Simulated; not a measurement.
# Ge (Germanium, Fd-3m): a volume series of phonon spectra

Wanted: mode Grüneisen parameters of Germanium and a free-energy fit over volumes.

What experiment has found for this phase:
- volume expansion coefficient 16.2 1e-6/K, heat capacity C_P per formula unit 23.3 J/mol/K and bulk modulus 78 GPa near room temperature (given in “High-Throughput Prediction of Finite-Temperature Properties using the Quasi-Harmonic Approximation”, 2016, arXiv:1603.06924)

Program: an electronic-structure code. Level of theory: DFT LDA, scalar-relativistic, plane waves, PAW; PAW set soft_1. Results are calculated unless marked as measured.

## (1) The structure

Symmetry: Fd-3m, No. 227, cubic system. Conventional cell: a = 5.658 Å, b = 5.658 Å, c = 5.658 Å, α = 90.00°, β = 90.00°, γ = 90.00°. Nearest to Ge lie 4 Ge at 2.45 Å.

Structure file:

```cif
data_structure
_symmetry_space_group_name_H-M 'P 1'
_symmetry_Int_Tables_number 1
_cell_length_a 4.0007
_cell_length_b 4.0007
_cell_length_c 4.0007
_cell_angle_alpha 60.000
_cell_angle_beta 60.000
_cell_angle_gamma 60.000
_cell_volume 45.28
loop_
_atom_site_label
_atom_site_type_symbol
_atom_site_fract_x
_atom_site_fract_y
_atom_site_fract_z
_atom_site_occupancy
Ge1 Ge 0.00000 0.00000 0.00000 1
Ge2 Ge 0.25000 0.25000 0.25000 1
```

## (2) A first coarse run

Before spending time, one coarse run tells the gap and the pressure of the starting cell.

The input, input.yaml:

```yaml
crystal:
  lattice:
    - [0.0, 2.82891, 2.82891]
    - [2.82891, 0.0, 2.82891]
    - [2.82891, 2.82891, 0.0]
  atoms:
    - { symbol: Ge, position: [0.0, 0.0, 0.0] }
    - { symbol: Ge, position: [0.25, 0.25, 0.25] }
kpoints:
  mp_grid: { grid: [6, 6, 6] }
hamiltonian:
  xc: lda
  pseudopotentials: { kind: paw, paw: { folder: soft_1 }, xc_functional: pbe }
scf:
  occupations: { method: gaussian, width: 0.1 }
  lower_state_search: "off"
output:
  forces: true
  stress: true
  eigenvalues: true
```

Started as:

```bash
$ dft run input.yaml --threads 8 --pin off --max-ram 16384MiB --backend cpu --events-out ev --progress --plain --runs-dir out
```

Numbers of over 12 decimals in the logs are rounded to 6 here.

The log of the run:

```text
Engine: dft, aarch64-unknown-linux-gnu
Pseudopotentials: kind: paw
Pseudopotential: Ge, paw, valence charge 14, recommended cutoff 420 eV (normal), soft_1/Ge.paw
Functional definition: SPW92
  exchange = slater_x
  correlation = pw_c
Crystal: 2 atoms, lattice volume = 45.278 Å³
Basis set: ecut = 420 eV, 893 PW (Γ)
Bands: 18, of which v1, the nominal top of the filled ones, is band 14 counted from 1 (13 counted from 0)
Symmetry: 48 space group operations
Space group: Fd-3m (ITA 227), of the structure as read, at distance tolerance 3.6e-5 Å
k-points: 16 of 216
Non-local potential: Ge, projectors of the file, l = 0: 2, l = 1: 2, l = 2: 3, l = 3: 1
PAW form: soft (Blöchl's): semilocal exchange-correlation on the pseudo side does not see the compensation charge
PAW frozen core: Ge, regenerated for the run's functional, and the local potential with it (the file was generated under x = pbe(κ = 0.804, μ = 0.219515), c = pbe(β = 0.066725))
PAW one-centre angular grid: Ge, 590 points (default); XC on 64 Gauss nodes
Initial density: superposition of atomic densities (chi_scale 0.1, normalization cell)
Initial wavefunctions: pseudopotential atomic-orbital guess
Functional: x = slater, c = lda
SCF iter   1: F=—  HF=-8431.541869 eV  |F-HF|=—  |Δ(HF+E_count)|=         —  Δρ=3.52e-2  dr2=5.15e-1  ethr=3.10e-3  ⟨swp⟩=5.4  Hψ=1337  notcnv=0
preconditioner: auto → none  [insulator: Δε(μ)=0.189 eV  Ē_g=23.394 eV  σ=0.100 eV  W_gap=0.64  n_scr=14 (ndim 8)  ℏωp=29.2 eV  f_vac=0.000  D(μ)=0.16/eV (n_scr^D=0)  ε∞_Penn≈2.6]
SCF iter   2: F=—  HF=-8431.418995 eV  |F-HF|=—  |Δ(HF+E_count)|=   1.23e-1  Δρ=1.59e-2  dr2=8.35e-2  ethr=1.84e-3  ⟨swp⟩=2.0  Hψ=476  notcnv=0
SCF iter   3: F=—  HF=-8431.404105 eV  |F-HF|=—  |Δ(HF+E_count)|=   1.49e-2  Δρ=2.22e-3  dr2=5.74e-4  ethr=2.98e-4  ⟨swp⟩=2.0  Hψ=416  notcnv=0
SCF iter   4: F=—  HF=-8431.404289 eV  |F-HF|=—  |Δ(HF+E_count)|=   1.84e-4  Δρ=4.87e-4  dr2=8.51e-5  ethr=2.05e-6  ⟨swp⟩=2.0  Hψ=472  notcnv=0
SCF iter   5: F=—  HF=-8431.404065 eV  |F-HF|=—  |Δ(HF+E_count)|=   2.24e-4  Δρ=5.42e-5  dr2=7.27e-7  ethr=3.04e-7  ⟨swp⟩=2.0  Hψ=514  notcnv=0
SCF iter   6: F=—  HF=-8431.404062 eV  |F-HF|=—  |Δ(HF+E_count)|=   3.36e-6  Δρ=3.77e-5  dr2=3.30e-7  ethr=3.57e-10  ⟨swp⟩=6.3  Hψ=1367  notcnv=0
SCF iter   7: F=-8431.404062 eV  HF=-8431.404062 eV  |F-HF|=1.31e-8  |Δ(HF+E_count)|=   3.55e-7  Δρ=4.97e-6  dr2=4.97e-9  ethr=3.57e-10  ⟨swp⟩=2.9  Hψ=1089  notcnv=0
SCF 1 converged in 7 iterations: F = -8431.404062 eV  dr2 = 4.97e-9
  greatest PAW one-centre occupation: 0.998 electrons in one spin orbital (limit 2), on the Ge atom at site 1 (counted from 0), in its partial waves of l = 2
SCF converged after 7 iterations
Free energy (F): -8431.404062 eV
Harris-Foulkes:  -8431.404062 eV  (|F-HF|=1.31e-8)
Internal energy: -8431.402560 eV  (E = F + TS)
E sigma→0 (E₀):  -8431.403311 eV
Entropy (-TS):   -0.001501 eV (-0.751 meV/atom)
Fermi energy:    8.221321 eV
--- Per-component energies (eV) ---
  E_band       = -310.908709
  E_kinetic    = 186.718673
  E_local      = -4512.061996  (includes V_loc(G=0)·N_el)
  E_nonlocal   = 441.995878
  E_hartree    = 2147.299671
  E_xc         = -142.908720
  E_vxc        = -131.363814  (∫ρ·V_xc dr)
  E_paw        = -3869.128049  (= ΣΔE_a)
  E_vpaw       = -590.791788  (= ΣTr[D̂ρ^β])
  E_aug_tail   = 0.000037  (compensation charges beyond the density's cutoff)
  E_ewald      = -2687.134708
  E_core_change = 3.816653  (= ΣΔE_core)
  E_smearing   = -0.001501  (= −TS)
  E_closure    = 0.000000  (closes the sum)
  Σ components = -8431.404062   (vs F -8431.404062, Δ=0.00e0)
--- Forces (eV/Å), atoms counted from 1 ---
  atom   1  Ge     0.00000000     0.00000000    -0.00000000
  atom   2  Ge     0.00000000     0.00000000    -0.00000000
  max |Σ_I F_I| component: 1.39e-17 eV/Å
--- Stress (GPa, compression-positive) ---
       -1.170267       0.000000       0.000000
        0.000000      -1.170267      -0.000000
       -0.000000       0.000000      -1.170267
  P = ⅓ Tr σ = -1.1703 GPa (-11.703 kbar)
--- Band table (eV; the first three rows and the last of 16) ---
  k-point 0: bands = [... 10 lower, -4.5768, 8.0524, 8.2376, 8.2376, 8.2376, 10.7613, 10.7613, 10.7613]
  k-point 1: bands = [... 10 lower, -4.2411, 5.0013, 7.7152, 7.7152, 9.0693, 11.4508, 11.4508, 12.2953]
  k-point 2: bands = [... 10 lower, -3.3107, 2.0970, 7.0713, 7.0713, 8.5116, 11.9811, 11.9811, 15.1296]
  k-point 15: bands = [... 10 lower, -0.6290, -0.6290, 4.4942, 4.4942, 10.8560, 10.8560, 14.7235, 14.7235]
```

It took 0.75 s on 8 threads of Arm Neoverse V2, shared host; peak memory 0.29 GiB; 1.5 s of CPU time.

Numbers from this step:

| Quantity | Value |
| --- | --- |
| pressure | -1.170 GPa |
| volume per atom | 22.64 Å³/atom |
| gap on the k-mesh | 0 eV |

The start is under -1.2 GPa at this level and looks like a metal on this mesh.

## (3) Finding the static equilibrium

The vibrations must be taken about the equilibrium of this functional, not about the starting cell, so the structure is relaxed.

input.yaml: that of step 2 with these lines changed.

```diff
@@ -9,3 +9,3 @@
 kpoints:
-  mp_grid: { grid: [6, 6, 6] }
+  mp_grid: { grid: [14, 14, 14] }
 hamiltonian:
@@ -20 +20,10 @@
   eigenvalues: true
+  write_density: true
+  write_potential: true
+  elf: true
+  volumetric_format: npy
+relax:
+  adjacent_minimum: "off"
+  f_tol: 0.005
+  max_steps: 80
+  cell: { stress_tol: 0.05 }
```

The log of the run:

```text
[...]
Crystal: 2 atoms, lattice volume = 45.278 Å³
Basis set: ecut = 420 eV, 893 PW (Γ)
Bands: 18, of which v1, the nominal top of the filled ones, is band 14 counted from 1 (13 counted from 0)
Symmetry: 48 space group operations
[...]
k-points: 104 of 2744
[...]
SCF iter   1: F=—  HF=-8431.583311 eV  |F-HF|=—  |Δ(HF+E_count)|=         —  Δρ=3.46e-2  dr2=4.97e-1  ethr=3.10e-3  ⟨swp⟩=5.6  Hψ=8815  notcnv=0
[...]
SCF iter   7: F=-8431.450954 eV  HF=-8431.450954 eV  |F-HF|=1.15e-8  |Δ(HF+E_count)|=   3.22e-7  Δρ=4.73e-6  dr2=4.41e-9  ethr=3.57e-10  ⟨swp⟩=6.0  Hψ=11446  notcnv=0
SCF 1 converged in 7 iterations: F = -8431.450954 eV  dr2 = 4.41e-9
[...]
relax step   1: F+E_penalty+E_count = -8431.45095362 eV  Δ(F+E_penalty+E_count) = +0.000e0 eV  max|allowed force component| = 5.782e-18 eV/Å  Δτ_max = 0.0000 Å  P = -1.315 GPa  Ω = 45.278 Å³  (7 SCF iters, dr2 threshold 1.00e-7 eV, accepted)
Crystal: 2 atoms, lattice volume = 44.578 Å³
[...]
iter 1 solved again at ethr=1.26e-6 eV; its pass at ethr=3.10e-3 eV (dr2=3.53e-4 eV) is discarded
[...]
SCF iter   5: F=-8431.454561 eV  HF=-8431.454561 eV  |F-HF|=1.05e-8  |Δ(HF+E_count)|=   8.03e-7  Δρ=1.37e-5  dr2=7.78e-8  ethr=7.14e-10  ⟨swp⟩=6.3  Hψ=12166  notcnv=0
SCF 2 converged in 5 iterations: F = -8431.454561 eV  dr2 = 7.78e-8
relax step   2: F+E_penalty+E_count = -8431.45456056 eV  Δ(F+E_penalty+E_count) = -3.607e-3 eV  max|allowed force component| = 5.551e-17 eV/Å  Δτ_max = 0.0000 Å  P = -0.258 GPa  Ω = 44.578 Å³  energy of the carried Pulay correction = +1.351e-4 eV  (5 SCF iters, dr2 threshold 2.00e-7 eV, accepted)
Crystal: 2 atoms, lattice volume = 44.410 Å³
[...]
SCF iter   3: F=-8431.454725 eV  HF=-8431.454725 eV  |F-HF|=1.05e-7  |Δ(HF+E_count)|=   3.66e-7  Δρ=2.15e-5  dr2=6.45e-8  ethr=5.97e-10  ⟨swp⟩=6.2  Hψ=12091  notcnv=0
SCF 3 converged in 3 iterations: F = -8431.454725 eV  dr2 = 6.45e-8
relax step   3: F+E_penalty+E_count = -8431.45472463 eV  Δ(F+E_penalty+E_count) = -1.641e-4 eV  max|allowed force component| = 2.689e-17 eV/Å  Δτ_max = 0.0000 Å  P = +0.009 GPa  Ω = 44.410 Å³  energy of the carried Pulay correction = +1.678e-4 eV  (3 SCF iters, dr2 threshold 1.67e-7 eV, accepted)
[...]
SCF iter   5: F=-8431.454558 eV  HF=-8431.454558 eV  |F-HF|=0.00e0  |Δ(HF+E_count)|=  1.64e-11  Δρ=3.60e-8  dr2=1.92e-13  ethr=1.00e-12  ⟨swp⟩=5.0  Hψ=7048  notcnv=0
SCF 4 converged in 5 iterations: F = -8431.454558 eV  dr2 = 1.92e-13
relax step   4: F+E_penalty+E_count = -8431.45455759 eV  Δ(F+E_penalty+E_count) = +1.670e-4 eV  max|allowed force component| = 6.476e-17 eV/Å  Δτ_max = 0.0000 Å  P = +0.008 GPa  Ω = 44.410 Å³  stress off target by 7.99e-3 GPa  SCF on the basis re-selected at this cell (its energy is not comparable with the rows above)  (5 SCF iters)
basis re-selected at this cell: Δ(F+E_penalty+E_count) = +1.670e-4 eV, ΔP = -0.001 GPa vs the last step (what re-selecting the basis moved, of the pressure what is left beyond the Pulay correction that the steps carried, after the strain that the cell walked since its last selection, with what the two solves' SCF thresholds leave and, on support functions, any second-order correction that the steps lacked; it is no m [...]
SCF converged after 5 iterations
Free energy (F): -8431.454558 eV
[...]
Internal energy: -8431.454346 eV  (E = F + TS)
E sigma→0 (E₀):  -8431.454452 eV
Entropy (-TS):   -0.000211 eV (-0.106 meV/atom)
Fermi energy:    8.511996 eV
[...]
--- Stress (GPa, compression-positive) ---
        0.007991      -0.000000      -0.000000
       -0.000000       0.007991      -0.000000
       -0.000000      -0.000000       0.007991
  P = ⅓ Tr σ = 0.0080 GPa (0.080 kbar)
--- Band table (eV; the first three rows and the last of 104) ---
  k-point 0: bands = [... 10 lower, -4.4755, 8.4768, 8.4858, 8.4858, 8.4858, 11.0224, 11.0224, 11.0224]
  k-point 1: bands = [... 10 lower, -4.4121, 7.1506, 8.3562, 8.3562, 9.3625, 11.1943, 11.1943, 11.3005]
  k-point 2: bands = [... 10 lower, -4.2234, 5.7293, 8.0610, 8.0610, 9.4592, 11.5857, 11.5857, 12.2359]
  k-point 103: bands = [... 10 lower, -0.4280, -0.4280, 4.5128, 4.5128, 12.1310, 12.1310, 13.8650, 13.8650]
--- Relaxed structure (3 steps of the walk, 3 accepted, 1 SCFs on fresh bases) ---
  F+E_penalty+E_count = -8431.45455759 eV   max|allowed force component| = 6.476e-17 eV/Å   (the final SCF, on the basis selected at the relaxed cell)
  cell:  # Å, volume = 44.4098 Å³
    - [0, 2.810711, 2.810711]
    - [2.810711, 0, 2.810711]
    - [2.810711, 2.810711, 0]
  atoms:
    - { symbol: Ge, position: [0, 0, 0] }
    - { symbol: Ge, position: [0.25, 0.25, 0.25] }
```

Wall time 2.4 s (8 threads); peak memory 0.42 GiB.

Step by step:

```
step  energy less that of the first step (eV)  largest force component (eV/Å)  pressure (GPa)  volume (Å³)
   1                                   0.0000                          0.0000           -1.32        45.28
   2                                  -0.0036                          0.0000           -0.26        44.58
   3                                  -0.0038                          0.0000            0.01        44.41
  4*                                  -0.0036                          0.0000            0.01        44.41
```

Relaxation steps marked * repeat the geometry before them on a plane-wave basis chosen anew for their cell, so energy and pressure can jump there.

Forces are held to the 48 operations that the run works with; a distortion that breaks them can't arise in this run.

```
conventional cell, symmetrised  before  after  change
                         a (Å)   5.658  5.621  -0.6 %
                         b (Å)   5.658  5.621  -0.6 %
                         c (Å)   5.658  5.621  -0.6 %
              volume (Å³/atom)   22.64  22.20  -1.9 %
```

Final coordinates:

```xyz
2
Lattice="0.0000 2.8107 2.8107 2.8107 0.0000 2.8107 2.8107 2.8107 0.0000" Properties=species:S:1:pos:R:3 pbc="T T T"
Ge    0.0000    0.0000    0.0000
Ge    1.4054    1.4054    1.4054
```

This step gave:

```
pressure        : 0.007991 GPa
volume per atom : 22.20 Å³/atom
```

Electrostatic potential energy in the ac plane of a cell with a along [110], b along [-110] and c along [001] of the cube at fractional y = 0.000, with atoms of Ge within 0.2 Å of it. With pseudopotentials it is smooth inside the atoms' cores, unlike the true potential.

Ten even steps from '0' (-14 eV) to '9' (12 eV), each cell a mean:
```
9998777899999987778999
9986211489999862114899
9973000068999730000689
8871021058888710210588
5672010057656720100576
0155201463001552014630
1027767750010277677500
2017899840120178998401
0038999861000389998610
2479999985224799999852
7899999998778999999987
9999999999999999999999
9999999999999999999999
9999999999999999999999
9999999999999999999999
```
Columns run along a (7.9 Å; values clipped at the 3rd and 97th percentile), rows up along c (5.6 Å), edges of the conventional cell, whose origin can differ from the input's. Atoms in or near the plane, at fractional coordinates: Ge at (0.00, 0.50), Ge at (0.50, 0.50), Ge at (0.25, 0.75), Ge at (0.75, 0.75).

Valence density in the ac plane of a cell with a along [110], b along [-110] and c along [001] of the cube at fractional y = 0.000, with atoms of Ge within 0.2 Å of it. It is the smooth field of the valence electrons, not physical close to the nuclei.

Ten steps, logarithmic in the rise over the least value, from '_' (0 e/Å³) to '@' (37 e/Å³), each cell a mean:
```
__________....__________________....________
______....::::..____________....::::..______
______..==##**::..__________..==##**::..____
____..::**@@%%==..________..::**@@%%==..____
......::++##**--............::++##**--......
--::....::--::....::----::....::--::....::--
%%++::............--##%%++::............--##
@@**::..________..==%%@@**::..________..==%%
**==..__________..::++**==..__________..::++
::..______________..::::..______________..::
____________________________________________
____________________________________________
____________________________________________
____________________________________________
____________________________________________
```
Columns run along a (7.9 Å), rows up along c (5.6 Å), edges of the conventional cell, whose origin can differ from the input's. Atoms in or near the plane, at fractional coordinates: Ge at (0.00, 0.50), Ge at (0.50, 0.50), Ge at (0.25, 0.75), Ge at (0.75, 0.75).

ELF in the ac plane of a cell with a along [110], b along [-110] and c along [001] of the cube at fractional y = 0.000, with atoms of Ge within 0.2 Å of it. It is the smooth field of the valence electrons, not physical close to the nuclei.

Ten even steps from '0' (0.02) to '9' (0.72), each cell a mean:
```
0024566531000245665310
0135555542001355555420
2355423554223554235542
5676353477556763534775
6897423699768974236997
4699756898546997568985
3479867985234798679852
5367645664353676456643
3455312455334553124553
5653100245556531002455
6531000124565310001245
3210000002332100000023
1000000000010000000000
0000111000000001110000
0001343210000013432100
```
Columns run along a (7.9 Å), rows up along c (5.6 Å), edges of the conventional cell, whose origin can differ from the input's. Atoms in or near the plane, at fractional coordinates: Ge at (0.00, 0.50), Ge at (0.50, 0.50), Ge at (0.25, 0.75), Ge at (0.75, 0.75).

The relaxation ends with a pressure of 0.01 GPa.

## (4) Tight relaxation

The thresholds are tightened for a last relaxation ahead of the phonons, and where mesh or smearing change with them the cell follows.

The input, input.yaml:

```yaml
crystal:
  lattice:
    - [0.0, 2.8107112836, 2.8107112836]
    - [2.8107112836, 0.0, 2.8107112836]
    - [2.8107112836, 2.8107112836, 0.0]
  atoms:
    - { symbol: Ge, position: [0.0, 0.0, 0.0] }
    - { symbol: Ge, position: [0.25, 0.25, 0.25] }
kpoints:
  mp_grid: { grid: [16, 16, 16] }
hamiltonian:
  xc: lda
  pseudopotentials: { kind: paw, paw: { folder: soft_1 }, xc_functional: pbe }
scf:
  occupations: { method: methfessel_paxton, width: 0.2 }
  lower_state_search: "off"
output:
  forces: true
  stress: true
  eigenvalues: true
relax:
  adjacent_minimum: "off"
  f_tol: 0.001
  max_steps: 60
  cell: { stress_tol: 0.01 }
```

The log of the run:

```text
[...]
Crystal: 2 atoms, lattice volume = 44.410 Å³
Basis set: ecut = 420 eV, 893 PW (Γ)
Bands: 18, of which v1, the nominal top of the filled ones, is band 14 counted from 1 (13 counted from 0)
Symmetry: 48 space group operations
[...]
k-points: 145 of 4096
[...]
k-point 144: bands = [... 10 lower, -0.4227, -0.4227, 4.4782, 4.4782, 12.8043, 12.8043, 13.1488, 13.1488]
--- Relaxed structure (1 steps of the walk, 1 accepted, 1 SCFs on fresh bases) ---
[...]
cell:  # Å, volume = 44.4098 Å³
    - [0.0, 2.8107112836, 2.8107112836]
    - [2.8107112836, 0.0, 2.8107112836]
    - [2.8107112836, 2.8107112836, 0.0]
  atoms:
    - { symbol: Ge, position: [0.0, 0.0, 0.0] }
    - { symbol: Ge, position: [0.25, 0.25, 0.25] }
[key lines of the parts left out:]
SCF converged after 5 iterations
Free energy (F): -8431.454709 eV
Fermi energy:    8.513962 eV
P = ⅓ Tr σ = 0.0089 GPa (0.089 kbar)
```

It took 1.7 s on 8 threads; peak memory 0.44 GiB.

Little changed from the start: no atom moved by 0.005 Å and no cell edge by 0.1 %.

Numbers from this step:

| Item | Value |
| --- | --- |
| pressure | 0.008865 GPa |

The residual pressure is 0.0089 GPa, small enough for phonons.

(Part 1 of 4 ends here.)

[Logs are printed without paths, hosts, clocks, repeated set-up lines and the standing remarks that a program may print on its own settings, such as how far it seeks lower states.]

[Hosts, paths, dates, database ids (printed as entryN), source tags and the programs' standing remarks are cut or masked in the printed files.]

[A step with changed settings may run another functional than the one named; its input shows which.]

[Pressures of single members of a volume series are the stress at the run's cutoff; with an incomplete basis they can lie off −dE/dV of the same runs, and they are not shown converged.]
